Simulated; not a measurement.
# Direct or indirect: Cu3N (Pm-3m)

```cif
data_structure
_symmetry_space_group_name_H-M 'Pm-3m'
_symmetry_Int_Tables_number 221
_cell_length_a 3.8070
_cell_length_b 3.8070
_cell_length_c 3.8070
_cell_angle_alpha 90.000
_cell_angle_beta 90.000
_cell_angle_gamma 90.000
_cell_volume 55.18
loop_
_atom_site_label
_atom_site_type_symbol
_atom_site_symmetry_multiplicity
_atom_site_Wyckoff_symbol
_atom_site_fract_x
_atom_site_fract_y
_atom_site_fract_z
_atom_site_occupancy
Cu1 Cu 3 d 0.00000 0.00000 0.50000 1
N1 N 1 a 0.00000 0.00000 0.00000 1
```

Method: PBE, independent particles, without spin-orbit coupling, line width 0.15 eV (Gaussian). The band structure gives a fundamental gap of 0.17 eV. The spectrum of vertical transitions near the edge:

```
E (eV)  Im ε, E ∥ xyz
  0.00           0.00
  0.12           0.00
  0.24           0.00
  0.36           0.00
  0.48           0.03
  0.60           0.32
  0.72           1.80
  0.84           4.18
  0.96           5.80
  1.08           6.99
  1.20          10.18
  1.32          15.35
  1.44          17.43
  1.56          16.03
  1.68          14.06
  1.80          12.45
  1.92          11.18
```

(1) Is the gap direct or indirect, and about where do vertical transitions set in?

Results:

(1) Indirect, by the band path, whose least direct gap is 0.70 eV. The curves fit this: they stay near zero above 0.17 eV and rise only from about 0.7 eV, though a forbidden direct transition would look alike. Lines are broadened by 0.15 eV, which spreads the edge, and phonons, which would give weak absorption from the fundamental gap up, are left out.

What the underlying runs cost (PBE, Cu3N, 4 atoms, k-mesh 6×6×6, cutoff 420 eV), all on 4 threads of Arm Neoverse V1, shared host:

| run | dense mesh | wall time |
| --- | --- | --- |
| SCF and bands | – | 1.6 s |
| SCF and optical response | 10×10×10 | 25 s |

[Logs are printed without paths, hosts, clocks, repeated set-up lines and the standing remarks that a program may print on its own settings, such as how far it seeks lower states.]
